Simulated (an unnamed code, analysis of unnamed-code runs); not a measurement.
# A hop of Rb in RbMgF3 (Pm-3m), charge −1, part 3 of 4

How high is the barrier when Rb changes place in RbMgF3 (Pm-3m)? The case: V_Rb hop (4.1 Å), charge −1, in a cell of 40 host atoms with 1 Rb taken out.

unnamed code; plane-wave PAW DFT, r2SCAN; nudged elastic band between two relaxed defect structures at fixed charge in a uniform background.

So far: The starting structure; Relaxation of the start point, charge −1; Relaxation of the end point, charge −1.

## 4. Nudged elastic band, charge −1

5 movable images are laid between the ends on a pair-potential path, which keeps atoms from colliding in the first guess. Each image feels the true force across the path and a spring force along it. The highest image is set to climb to the top of the path.

This step: plane-wave PAW DFT, r2SCAN; nudged elastic band between two relaxed defect structures at fixed charge in a uniform background.

qm1.neb/input.yaml reads:

```yaml
crystal:
  lattice:
    - [8.12006156, 0.0, 0.0]
    - [0.0, 8.12006156, 0.0]
    - [0.0, 0.0, 8.12006156]
  atoms:
    - { symbol: Rb, position: [-0.00013959, -0.00031978, -8.206e-05] }
    - { symbol: Mg, position: [0.25349608, 0.25330702, 0.25354987] }
    - { symbol: F, position: [-0.000143, 0.24960351, 0.24983408] }
    - { symbol: F, position: [0.24978912, -0.00033539, 0.2498389] }
    - { symbol: F, position: [0.24978867, 0.24960847, -9.282e-05] }
    - { symbol: Rb, position: [-0.00015629, -0.00033752, 0.49991317] }
    - { symbol: Mg, position: [0.25350184, 0.25332052, 0.74626239] }
    - { symbol: F, position: [-0.00014898, 0.24959489, 0.7499875] }
    - { symbol: F, position: [0.24978864, -0.00033435, 0.74998694] }
    - { symbol: F, position: [0.24589929, 0.24571087, 0.49991049] }
    - { symbol: Rb, position: [-0.00015103, 0.49967271, -0.0001008] }
    - { symbol: Mg, position: [0.25351302, 0.74602227, 0.2535623] }
    - { symbol: F, position: [-0.00013803, 0.7497332, 0.24983496] }
    - { symbol: F, position: [0.24592131, 0.49966438, 0.24598992] }
    - { symbol: F, position: [0.2497972, 0.7497336, -8.556e-05] }
    - { symbol: Rb, position: [-0.00014355, 0.49967237, 0.49992177] }
    - { symbol: Mg, position: [0.25350231, 0.74603515, 0.74625973] }
    - { symbol: F, position: [-0.00014032, 0.74973427, 0.74999111] }
    - { symbol: F, position: [0.24591993, 0.49966798, 0.75384594] }
    - { symbol: F, position: [0.24591973, 0.75360932, 0.49991427] }
    - { symbol: Rb, position: [0.49986722, -0.00033853, -9.627e-05] }
    - { symbol: Mg, position: [0.74620768, 0.25330753, 0.25355235] }
    - { symbol: F, position: [0.49985149, 0.24572222, 0.24597882] }
    - { symbol: F, position: [0.7499362, -0.00033598, 0.24984989] }
    - { symbol: F, position: [0.74991367, 0.2495825, -9.611e-05] }
    - { symbol: Rb, position: [0.49987696, -0.00032351, 0.49990859] }
    - { symbol: Mg, position: [0.74620552, 0.25332022, 0.74625948] }
    - { symbol: F, position: [0.49984953, 0.24572498, 0.75383064] }
    - { symbol: F, position: [0.74993221, -0.00033737, 0.74996345] }
    - { symbol: F, position: [0.75379156, 0.24573676, 0.49990693] }
    - { symbol: Rb, position: [0.49985511, 0.49968303, -9.431e-05] }
    - { symbol: Mg, position: [0.7462254, 0.74601566, 0.25354719] }
    - { symbol: F, position: [0.49986436, 0.75360738, 0.2459895] }
    - { symbol: F, position: [0.75378816, 0.49966083, 0.24595169] }
    - { symbol: F, position: [0.74991991, 0.74975059, -9.86e-05] }
    - { symbol: Mg, position: [0.7462101, 0.74602242, 0.74625905] }
    - { symbol: F, position: [0.49985223, 0.75358411, 0.75382475] }
    - { symbol: F, position: [0.75378036, 0.49966767, 0.75383745] }
    - { symbol: F, position: [0.75379343, 0.75356691, 0.49989724] }
total_charge: -1
basis:
  ecutwfc: 500
  xc_grid: 2
hamiltonian:
  xc: r2scan
kpoints:
  mp_grid: { grid: [1, 1, 1] }
scf:
  occupations: { method: fixed }
  max_iter: 100
output:
  forces: true
neb:
  images: 5
  f_tol: 0.03
  climbing: true
  initial_path: idpp
  max_iterations: 45
  order_check: false
  final_atoms:
    - { symbol: Rb, position: [-0.00015313, 0.00080245, -9.616e-05] }
    - { symbol: Mg, position: [0.25349994, 0.24714282, 0.25355022] }
[... 6 atom lines left out ...]
    - { symbol: F, position: [0.24590135, 0.00077682, 0.75385424] }
[... 2 atom lines left out ...]
    - { symbol: Mg, position: [0.25349303, 0.7544333, 0.25354855] }
[... 4 atom lines left out ...]
    - { symbol: Mg, position: [0.2534964, 0.75443505, 0.74626425] }
[... 2 atom lines left out ...]
    - { symbol: F, position: [0.24589569, 0.74684033, 0.49991075] }
[... 3 atom lines left out ...]
    - { symbol: F, position: [0.75378115, 0.00078341, 0.24597629] }
[... 1 atom line left out ...]
    - { symbol: Rb, position: [0.49985758, -0.4992014, 0.49991121] }
[... 2 atom lines left out ...]
    - { symbol: F, position: [0.75379006, 0.00078127, 0.75383494] }
[... 2 atom lines left out ...]
    - { symbol: Mg, position: [0.74621126, 0.75443234, 0.25354852] }
    - { symbol: F, position: [0.49985099, 0.746831, 0.24596136] }
[... 2 atom lines left out ...]
    - { symbol: Mg, position: [0.74621333, 0.75443245, 0.74626919] }
    - { symbol: F, position: [0.49985266, 0.74685255, 0.75384845] }
[... 1 atom line left out ...]
    - { symbol: F, position: [0.75380392, 0.74683045, 0.49990877] }
```

Launch:

```
> dft run input.yaml --threads 4 --pin off --max-ram 7536MiB --backend cpu --events-out ev --progress --plain --runs-dir out
```

Numbers of over 12 decimals in the logs are rounded to 6 here.

What it wrote:

```text
[...]
Warning: neb: disabling space-group detection — the band's intermediate images generally break the endpoint symmetry, so no spatial operation reduces the k-mesh or symmetrises the density, except that a semilocal band can use its path's symmetry ahead of [...]
[...]
parallel-image band execution: 4 concurrent image workers
NEB image 0
Crystal: 39 atoms, lattice volume = 535.400 Å³
Basis set: ecut = 500 eV, 13613 PW (Γ), exchange–correlation on 120×120×120 points (8 copies of the dense FFT grid, shifted against one another)
Bands: 195, of which v1, the nominal top of the filled ones, is band 156 counted from 1 (155 counted from 0)
Symmetry: 1 space group operations
k-points: 1
[...]
SCF iter   1: F=-57853.951046 eV  HF=-57853.125977 eV  |F-HF|=8.25e-1  |Δ(HF+E_count)|=         —  Δρ=5.88e-3  dr2=1.29e-1  dr2_τ=7.08e-1  ethr=1.77e-3  ⟨swp⟩=5.0  Hψ=614  notcnv=0  defer=37
[...]
SCF iter   9: F=-57853.989587 eV  HF=-57853.989587 eV  |F-HF|=2.43e-8  |Δ(HF+E_count)|=   3.86e-7  Δρ=2.24e-6  dr2=2.78e-8  dr2_τ=2.86e-9  ethr=3.21e-11  ⟨swp⟩=4.0  Hψ=629  notcnv=0
SCF 1 converged in 9 iterations: F = -57853.989587 eV  dr2 = 2.78e-8
[...]
NSCF: frozen V_eff on 1 k-points
NEB image 6
SCF iter   1: F=-57853.951366 eV  HF=-57853.126211 eV  |F-HF|=8.25e-1  |Δ(HF+E_count)|=         —  Δρ=5.88e-3  dr2=1.29e-1  dr2_τ=7.08e-1  ethr=1.77e-3  ⟨swp⟩=5.0  Hψ=614  notcnv=0  defer=37
[...]
SCF iter   9: F=-57853.989499 eV  HF=-57853.989499 eV  |F-HF|=2.29e-8  |Δ(HF+E_count)|=   3.90e-7  Δρ=2.26e-6  dr2=2.83e-8  dr2_τ=2.86e-9  ethr=3.21e-11  ⟨swp⟩=4.0  Hψ=629  notcnv=0
SCF 2 converged in 9 iterations: F = -57853.989499 eV  dr2 = 2.83e-8
[...]
NEB end point (image 0): max|allowed force component| = 1.562e-3 eV/Å (the criterion of neb.relax_end_points is 1.000e-2)
NEB end point (image 6): max|allowed force component| = 2.001e-3 eV/Å (the criterion of neb.relax_end_points is 1.000e-2)
NEB image 1
SCF iter   1: F=-57853.073303 eV  HF=-57852.244462 eV  |F-HF|=8.29e-1  |Δ(HF+E_count)|=         —  Δρ=5.84e-3  dr2=1.30e-1  dr2_τ=7.15e-1  ethr=1.77e-3  ⟨swp⟩=5.0  Hψ=583  notcnv=0  defer=36
[...]
SCF iter   9: F=-57853.104194 eV  HF=-57853.104194 eV  |F-HF|=3.38e-8  |Δ(HF+E_count)|=   3.75e-7  Δρ=2.65e-6  dr2=3.80e-8  dr2_τ=5.58e-9  ethr=3.21e-11  ⟨swp⟩=4.0  Hψ=635  notcnv=0
SCF 3 converged in 9 iterations: F = -57853.104194 eV  dr2 = 3.80e-8
NEB image 2
SCF iter   1: F=-57851.128518 eV  HF=-57850.284269 eV  |F-HF|=8.44e-1  |Δ(HF+E_count)|=         —  Δρ=5.89e-3  dr2=1.36e-1  dr2_τ=7.35e-1  ethr=1.77e-3  ⟨swp⟩=5.0  Hψ=627  notcnv=0  defer=37
[...]
SCF iter   9: F=-57851.175985 eV  HF=-57851.175985 eV  |F-HF|=2.55e-8  |Δ(HF+E_count)|=   2.21e-7  Δρ=1.66e-6  dr2=1.57e-8  dr2_τ=1.51e-9  ethr=3.21e-11  ⟨swp⟩=4.0  Hψ=634  notcnv=0
SCF 4 converged in 9 iterations: F = -57851.175985 eV  dr2 = 1.57e-8
NEB image 3
SCF iter   1: F=-57849.964767 eV  HF=-57849.105956 eV  |F-HF|=8.59e-1  |Δ(HF+E_count)|=         —  Δρ=5.98e-3  dr2=1.44e-1  dr2_τ=7.47e-1  ethr=1.77e-3  ⟨swp⟩=5.0  Hψ=627  notcnv=0  defer=37
[...]
SCF iter   9: F=-57850.018458 eV  HF=-57850.018458 eV  |F-HF|=1.75e-8  |Δ(HF+E_count)|=   1.31e-7  Δρ=1.61e-6  dr2=1.20e-8  dr2_τ=1.40e-9  ethr=3.21e-11  ⟨swp⟩=5.0  Hψ=636  notcnv=0
SCF 5 converged in 9 iterations: F = -57850.018458 eV  dr2 = 1.20e-8
NEB image 4
SCF iter   1: F=-57851.138086 eV  HF=-57850.294100 eV  |F-HF|=8.44e-1  |Δ(HF+E_count)|=         —  Δρ=5.89e-3  dr2=1.34e-1  dr2_τ=7.34e-1  ethr=1.77e-3  ⟨swp⟩=5.0  Hψ=607  notcnv=0  defer=37
[...]
SCF iter   9: F=-57851.175260 eV  HF=-57851.175260 eV  |F-HF|=2.30e-8  |Δ(HF+E_count)|=   2.41e-7  Δρ=1.79e-6  dr2=1.74e-8  dr2_τ=1.56e-9  ethr=3.21e-11  ⟨swp⟩=4.0  Hψ=632  notcnv=0
SCF 6 converged in 9 iterations: F = -57851.175260 eV  dr2 = 1.74e-8
NEB image 5
SCF iter   1: F=-57853.065629 eV  HF=-57852.237530 eV  |F-HF|=8.28e-1  |Δ(HF+E_count)|=         —  Δρ=5.88e-3  dr2=1.32e-1  dr2_τ=7.15e-1  ethr=1.77e-3  ⟨swp⟩=5.0  Hψ=615  notcnv=0  defer=36
[...]
SCF iter   9: F=-57853.103692 eV  HF=-57853.103692 eV  |F-HF|=2.93e-8  |Δ(HF+E_count)|=   3.68e-7  Δρ=2.14e-6  dr2=2.57e-8  dr2_τ=2.55e-9  ethr=3.21e-11  ⟨swp⟩=4.0  Hψ=634  notcnv=0
SCF 7 converged in 9 iterations: F = -57853.103692 eV  dr2 = 2.57e-8
NEB iter   1: max|band force component| = 3.397e0 eV/Å  barrier→ = 3.9711 eV  barrier← = 3.9710 eV  Δτ_max = 0.1993 Å  (63 SCF iters)
NEB image 1
[...]
iter 1 solved again at ethr=2.35e-4 eV; its pass at ethr=3.10e-3 eV (dr2=7.32e-1 eV) is discarded
[...]
SCF iter   8: F=-57853.167308 eV  HF=-57853.167308 eV  |F-HF|=2.02e-8  |Δ(HF+E_count)|=   1.92e-7  Δρ=3.52e-6  dr2=3.88e-8  dr2_τ=5.89e-9  ethr=3.21e-11  ⟨swp⟩=3.0  Hψ=755  notcnv=0
SCF 8 converged in 8 iterations: F = -57853.167308 eV  dr2 = 3.88e-8
NEB image 2
[...]
SCF iter   8: F=-57851.521919 eV  HF=-57851.521919 eV  |F-HF|=3.18e-8  |Δ(HF+E_count)|=   1.21e-7  Δρ=3.66e-6  dr2=4.60e-8  dr2_τ=5.85e-9  ethr=3.21e-11  ⟨swp⟩=3.0  Hψ=744  notcnv=0
SCF 9 converged in 8 iterations: F = -57851.521919 eV  dr2 = 4.60e-8
NEB image 3
[...]
SCF iter   8: F=-57850.504770 eV  HF=-57850.504770 eV  |F-HF|=4.05e-8  |Δ(HF+E_count)|=   7.64e-8  Δρ=3.47e-6  dr2=4.60e-8  dr2_τ=5.02e-9  ethr=3.21e-11  ⟨swp⟩=3.0  Hψ=772  notcnv=0
SCF 10 converged in 8 iterations: F = -57850.504770 eV  dr2 = 4.60e-8
NEB image 4
[...]
SCF iter   8: F=-57851.521019 eV  HF=-57851.521019 eV  |F-HF|=3.17e-8  |Δ(HF+E_count)|=   1.21e-7  Δρ=3.66e-6  dr2=4.60e-8  dr2_τ=5.86e-9  ethr=3.21e-11  ⟨swp⟩=4.0  Hψ=768  notcnv=0
SCF 11 converged in 8 iterations: F = -57851.521019 eV  dr2 = 4.60e-8
NEB image 5
[...]
SCF iter   8: F=-57853.166761 eV  HF=-57853.166761 eV  |F-HF|=2.07e-8  |Δ(HF+E_count)|=   1.97e-7  Δρ=3.53e-6  dr2=3.93e-8  dr2_τ=5.97e-9  ethr=3.21e-11  ⟨swp⟩=3.0  Hψ=762  notcnv=0
SCF 12 converged in 8 iterations: F = -57853.166761 eV  dr2 = 3.93e-8
NEB iter   2: max|band force component| = 8.827e-1 eV/Å  barrier→ = 3.4848 eV  barrier← = 3.4847 eV  Δτ_max = 0.1196 Å  (40 SCF iters)
NEB image 1
[...]
SCF iter   8: F=-57853.299380 eV  HF=-57853.299380 eV  |F-HF|=1.71e-8  |Δ(HF+E_count)|=  8.15e-10  Δρ=3.47e-6  dr2=3.89e-8  dr2_τ=4.12e-9  ethr=3.21e-11  ⟨swp⟩=4.0  Hψ=635  notcnv=0
SCF 13 converged in 8 iterations: F = -57853.299380 eV  dr2 = 3.89e-8
NEB image 2
[...]
SCF 17 converged in 8 iterations: F = -57853.298716 eV  dr2 = 3.83e-8
NEB iter   3: max|band force component| = 5.964e-1 eV/Å  barrier→ = 3.2116 eV  barrier← = 3.2115 eV  Δτ_max = 0.0491 Å  (40 SCF iters)
[...]
NEB iter   4: max|band force component| = 1.272e-1 eV/Å  barrier→ = 3.1156 eV  barrier← = 3.1155 eV  CI = image 3  Δτ_max = 0.0162 Å  (38 SCF iters)
[...]
NEB iter   5: max|band force component| = 3.257e-2 eV/Å  barrier→ = 3.1059 eV  barrier← = 3.1058 eV  CI = image 3  Δτ_max = 0.0065 Å  (33 SCF iters)
NEB image 1
[...]
SCF iter   5: F=-57853.330279 eV  HF=-57853.330279 eV  |F-HF|=1.08e-9  |Δ(HF+E_count)|=   1.35e-7  Δρ=2.77e-6  dr2=5.05e-8  dr2_τ=3.75e-9  ethr=3.21e-11  ⟨swp⟩=4.0  Hψ=659  notcnv=0
SCF 28 converged in 5 iterations: F = -57853.330279 eV  dr2 = 5.05e-8
NEB image 2
[...]
SCF iter   5: F=-57851.828553 eV  HF=-57851.828553 eV  |F-HF|=3.01e-9  |Δ(HF+E_count)|=   2.55e-7  Δρ=3.39e-6  dr2=7.35e-8  dr2_τ=5.89e-9  ethr=3.21e-11  ⟨swp⟩=3.0  Hψ=695  notcnv=0
SCF 29 converged in 5 iterations: F = -57851.828553 eV  dr2 = 7.35e-8
NEB image 3
[...]
SCF iter   5: F=-57850.884255 eV  HF=-57850.884255 eV  |F-HF|=1.24e-9  |Δ(HF+E_count)|=   3.52e-7  Δρ=3.84e-6  dr2=9.99e-8  dr2_τ=7.84e-9  ethr=3.21e-11  ⟨swp⟩=3.0  Hψ=695  notcnv=0
SCF 30 converged in 5 iterations: F = -57850.884255 eV  dr2 = 9.99e-8
NEB image 4
[...]
SCF iter   5: F=-57851.828275 eV  HF=-57851.828275 eV  |F-HF|=2.98e-9  |Δ(HF+E_count)|=   2.57e-7  Δρ=3.40e-6  dr2=7.38e-8  dr2_τ=5.90e-9  ethr=3.21e-11  ⟨swp⟩=3.0  Hψ=695  notcnv=0
SCF 31 converged in 5 iterations: F = -57851.828275 eV  dr2 = 7.38e-8
NEB image 5
[...]
SCF iter   5: F=-57853.329885 eV  HF=-57853.329885 eV  |F-HF|=7.86e-10  |Δ(HF+E_count)|=   1.36e-7  Δρ=2.76e-6  dr2=4.96e-8  dr2_τ=3.72e-9  ethr=3.21e-11  ⟨swp⟩=4.0  Hψ=659  notcnv=0
SCF 32 converged in 5 iterations: F = -57853.329885 eV  dr2 = 4.96e-8
NEB image 1
[...]
NEB image 2
[...]
NEB image 4
[...]
NEB image 5
[...]
NEB image 3
[...]
the search or the solves at the SCF's close seem to have found levels that the self-consistency loop had missed (the run counts 2). By its estimate they hold under 1e-12 electrons; where the run keeps them, the occupations were computed again with them
NEB iter   6: max|band force component| = 1.561e-2 eV/Å  barrier→ = 3.1053 eV  barrier← = 3.1052 eV  CI = image 3  Δτ_max = 0.0000 Å  (25 SCF iters)
NEB image 3
[...]
SCF iter   2: F=-57850.884255 eV  HF=-57850.884255 eV  |F-HF|=4.13e-9  |Δ(HF+E_count)|=   9.98e-9  Δρ=2.38e-6  dr2=4.01e-8  dr2_τ=1.70e-9  ethr=3.20e-11  ⟨swp⟩=3.0  Hψ=503  notcnv=0
SCF 33 converged in 2 iterations: F = -57850.884255 eV  dr2 = 4.01e-8
[...]
the band table was solved once a step of the walk had ended and its energy, with any forces and stress, was formed, with the checks that follow a solve (648 applications of the Hamiltonian). They found nothing against the state; [...]
SCF converged after 2 iterations
Free energy (F): -57850.884255 eV
[...]
Internal energy: -57850.884255 eV  (E = F + TS)
E sigma→0 (E₀):  -57850.884255 eV
Fermi energy:    2.189161 eV
[...]
--- Forces (eV/Å), atoms counted from 1 ---
  atom   1  Rb     0.00348648    -0.00359875     0.00081484
  atom   2  Mg     0.00682387    -0.00006447     0.00490744
  [... 9 atoms left out ...]
  atom  12  Mg     0.00159333    -0.00007472     0.00832362
  [... 4 atoms left out ...]
  atom  17  Mg    -0.00186946    -0.00007867    -0.00678158
  [... 2 atoms left out ...]
  atom  20  F      0.01555481    -0.00009918    -0.00186475
  [... 5 atoms left out ...]
  atom  26  Rb    -0.00086026     0.00001256     0.00390566
  [... 2 atoms left out ...]
  atom  29  F      0.00157767    -0.00141575    -0.00101280
  [... 2 atoms left out ...]
  atom  32  Mg    -0.00138998    -0.00005138    -0.00022532
  atom  33  F     -0.00440931    -0.00008419     0.00339052
  [... 2 atoms left out ...]
  atom  36  Mg    -0.00063802    -0.00006930    -0.00087408
  atom  37  F     -0.00310114    -0.00007710    -0.00513396
  [... 1 atom left out ...]
  atom  39  F     -0.00051563    -0.00004681    -0.00050365
  max |Σ_I F_I| component: 2.17e-3 eV/Å
--- Band table (eV) ---
[...]
this run last wrote the band of iteration 6 to <dir>
--- NEB band (7 images, 6 band iterations, 239 SCF iterations) ---
  forward barrier  = 3.105333 eV
  backward barrier = 3.105245 eV
  climbing image's point = of an order that was not read
  energies are F+E_penalty+E_count in eV, relative to image 0
  image     s (Å)  Δ vs image 0  max|band force component| (eV/Å)
      0    0.0000      0.000000                                 —
      1    0.7424      0.659309                          5.659e-3
      2    1.4847      2.161034                          7.910e-3
  *   3    2.2270      3.105333                          1.561e-2
      4    2.9692      2.161312                          7.851e-3
      5    3.7114      0.659703                          5.740e-3
      6    4.4537      0.000088                                 —
  climbing-image geometry (image 3):
  cell:  # Å, volume = 535.3995 Å³
    - [8.12006156, 0.0, 0.0]
    - [0.0, 8.12006156, 0.0]
    - [0.0, 0.0, 8.12006156]
  atoms:
    - { symbol: Rb, position: [-0.000242, 0.011398, -0.000118] }
    - { symbol: Mg, position: [0.258604, 0.250223, 0.258670] }
    - { symbol: F, position: [7.438394865070582e-6, 0.250232, 0.249726] }
    - { symbol: F, position: [0.250841, -0.003410, 0.250815] }
    - { symbol: F, position: [0.249871, 0.250232, -5.1351879801733315e-5] }
    - { symbol: Rb, position: [-0.000158, 0.009279, 0.499940] }
    - { symbol: Mg, position: [0.258595, 0.250223, 0.741132] }
    - { symbol: F, position: [-1.1449554672578116e-5, 0.250231, 0.750123] }
    - { symbol: F, position: [0.250776, -0.003348, 0.749084] }
    - { symbol: F, position: [0.245309, 0.250231, 0.499902] }
    - { symbol: Rb, position: [-0.000240, 0.489067, -0.000117] }
    - { symbol: Mg, position: [0.239032, 0.750220, 0.239076] }
    - { symbol: F, position: [-0.000236, 0.750232, 0.235671] }
    - { symbol: F, position: [0.250840, 0.503851, 0.250814] }
    - { symbol: F, position: [0.235226, 0.750231, -0.000102] }
    - { symbol: Rb, position: [-0.000159, 0.491191, 0.499939] }
    - { symbol: Mg, position: [0.239082, 0.750219, 0.760692] }
    - { symbol: F, position: [-0.000244, 0.750229, 0.764164] }
    - { symbol: F, position: [0.250776, 0.503787, 0.749085] }
    - { symbol: F, position: [0.202675, 0.750228, 0.500013] }
    - { symbol: Rb, position: [0.499987, 0.009414, -9.728890099451098e-5] }
    - { symbol: Mg, position: [0.741100, 0.250220, 0.258687] }
    - { symbol: F, position: [0.499850, 0.250230, 0.245485] }
    - { symbol: F, position: [0.749090, -0.003214, 0.250624] }
    - { symbol: F, position: [0.750019, 0.250229, -7.059255478590353e-5] }
    - { symbol: Rb, position: [0.499418, -0.249777, 0.499784] }
    - { symbol: Mg, position: [0.741076, 0.250219, 0.741086] }
    - { symbol: F, position: [0.499834, 0.250228, 0.754370] }
    - { symbol: F, position: [0.749089, -0.003189, 0.749206] }
    - { symbol: F, position: [0.754564, 0.250225, 0.499888] }
    - { symbol: Rb, position: [0.499987, 0.491056, -9.771107266583491e-5] }
    - { symbol: Mg, position: [0.760489, 0.750217, 0.239206] }
    - { symbol: F, position: [0.500120, 0.750228, 0.203037] }
    - { symbol: F, position: [0.749092, 0.503649, 0.250623] }
    - { symbol: F, position: [0.764479, 0.750229, -0.000113] }
    - { symbol: Mg, position: [0.760460, 0.750216, 0.760579] }
    - { symbol: F, position: [0.500054, 0.750228, 0.796634] }
    - { symbol: F, position: [0.749089, 0.503622, 0.749207] }
    - { symbol: F, position: [0.796193, 0.750226, 0.499947] }
```

Wall time 4.7 min (4 threads of Arm Neoverse V1, shared host); peak memory 2.4 GiB; 13 min of CPU time.

Reading the cycles: dr2 is the Hartree energy of the density residual (eV), the measure of convergence; HF is the Harris–Foulkes estimate of the energy, which meets the free energy F at convergence.

The path, image by image:

```csv
image,path (Å),energy (eV),"Rb26: x, y, z (Å)"
0,0.000,0.0000,"4.059, -0.003, 4.059"
1,0.742,0.6593,"4.057, -0.621, 4.059"
2,1.485,2.1610,"4.056, -1.301, 4.059"
3,2.227,3.1053,"4.055, -2.028, 4.058"
4,2.969,2.1613,"4.056, -2.756, 4.059"
5,3.711,0.6597,"4.057, -3.435, 4.059"
6,4.454,0.0001,"4.059, -4.054, 4.059"
```

Numbers from this step:

```yaml
free_energy: -57850.8843 eV
barrier_forward: 3.105 eV
barrier_backward: 3.105 eV
end_less_start: 8.80e-5 eV
hop_length: 4.051 Å
```

Track of the atom that was set to move:

```csv
image,x (Å),y (Å),z (Å),nearest neighbour,distance (Å)
0,4.059,-0.003,4.059,F,2.871
1,4.057,-0.621,4.059,F,2.635
2,4.056,-1.301,4.059,F,2.466
3,4.055,-2.028,4.058,F,2.41
4,4.056,-2.756,4.059,F,2.466
5,4.057,-3.435,4.059,F,2.635
6,4.059,-4.054,4.059,F,2.871
```

The band met its tolerance of 0.03 eV/Å after 6 iterations, with image 3 on top (the start counts as 0). Rb26, which moves farthest between the ends, has 12 F at 2.87 Å nearest at the start and 4 F at 2.41 Å at the top.

(Continued in part 4 of 4.)

[Logs are printed without paths, hosts, clocks, repeated set-up lines and the standing remarks that a program may print on its own settings, such as how far it seeks lower states.]

[Hosts, paths, dates, database ids (printed as entryN), source tags and the programs' standing remarks are cut or masked in the printed files.]
